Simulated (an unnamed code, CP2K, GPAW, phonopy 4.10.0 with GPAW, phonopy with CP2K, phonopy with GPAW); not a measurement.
## Ta: vibrational entropy S against temperature, fitted and tested on a withheld row

System: Ta, 1 Ta in the cell, space group Im-3m. Cell as run: a = 2.875, b = 2.875, c = 2.875 Å, angles 70.5, 109.5, 70.5°, 1 atoms.

Method: DFT PBE, scalar-relativistic, numerical atomic orbitals (szp(dzp)), GPAW PAW setups (phonopy 4.10.0 with GPAW 26.7.0). Settings shared by all rows: szp(dzp) basis, grid spacing 0.2 Å, smearing width 0.1 eV, 6×6×6 k-mesh, 3×3×3 supercell, displacement 0.02 Å, n displaced cells 1. Run on this crystal but set aside and not shown: CP2K PBE DZVP-MOLOPT-SR-GTH (a grid too coarse for forces; it missed the first level by 27 % in the root mean square). These are harmonic frequencies at zero temperature: anharmonic shifts and linewidths and thermal expansion are left out. Spin-orbit coupling is left out, which can matter for the heavy elements here. The q mesh stands for a supercell only 8.6 Å across, so branches between the solved wavevectors are rough.

Harmonic thermodynamic functions per atom, summed by phonopy over a mesh off the zone centre; melting is ignored.

The table, with one value held back:

```
temperature (K)  vibrational entropy S (J/mol-atom/K)
              0                                  0.00
             50                                  4.82
            100                                 15.66
            200                                 30.85
            300                                 40.55
            400                                 47.57
            500                                 53.07
            600                                     ?
            700                                 61.40
            800                                 64.72
            900                                 67.64
           1000                                 70.26
```

**Question.** Choose a law, fit it, and give the withheld vibrational entropy S (temperature = 600 K).

**Law.** At high temperature the harmonic entropy is S = 3R [ln(T/θ₀) + 1] + b/T², with kθ₀ the geometric mean of ħω, so S − 3R ln T is a straight line in 1/T² (3R = 24.943 J/(mol K), T in K). Only rows from 300 K up are used. In symbols, S − 3R ln T = c0 + c1 (10⁴/T²), with vibrational entropy S in J/mol-atom/K.

**Fit.** Least squares on 7 rows: the means are 0.0388556 for 10⁴/T² and -101.949 for S − 3R ln T; the sums about the means are Sxx = 0.00819644 and Sxy = 0.0257396. So c1 = Sxy/Sxx = 3.1403 and c0 = -101.949 − c1 × 0.0388556 = -102.071.

```
temperature (K)    10⁴/T²  S − 3R ln T  computed     fit  computed − fit
            300   0.11111    -101.7217     40.55  40.550           0.000
            400    0.0625    -101.8775     47.57  47.573          -0.003
            500      0.04    -101.9435     53.07  53.068           0.002
            700  0.020408    -102.0062     61.40  61.399           0.001
            800  0.015625    -102.0169     64.72  64.715           0.005
            900  0.012346    -102.0349     67.64  67.643          -0.003
           1000      0.01    -102.0429     70.26  70.263          -0.003
```

The intercept is 3R (1 − ln θ₀), so θ₀ = exp(1 − c0/3R) = 163 K, or 113 cm⁻¹.

**Prediction.** At temperature = 600 K, 10⁴/T² = 0.027778, the fit gives S − 3R ln T = -101.9838, so the law predicts 57.577 J/mol-atom/K. The computed value is 57.58 J/mol-atom/K, within one unit of its last digit of the prediction. The row lies between fitted rows, so this is an interpolation.

The run (GPAW, forces on displaced supercells, PBE, Ta, 1 atom in the unit cell, k-mesh 6×6×6, basis szp(dzp), supercell 3×3×3) took 34 min on 4 MPI ranks of Arm Neoverse V1, shared host.

[Host names and launcher messages were left out of these logs when they were recorded.]

[Logs are printed without paths, hosts, clocks, repeated set-up lines and the standing remarks that a program may print on its own settings, such as how far it seeks lower states.]

[Hosts, paths, dates, database ids (printed as entryN), source tags and the programs' standing remarks are cut or masked in the printed files.]
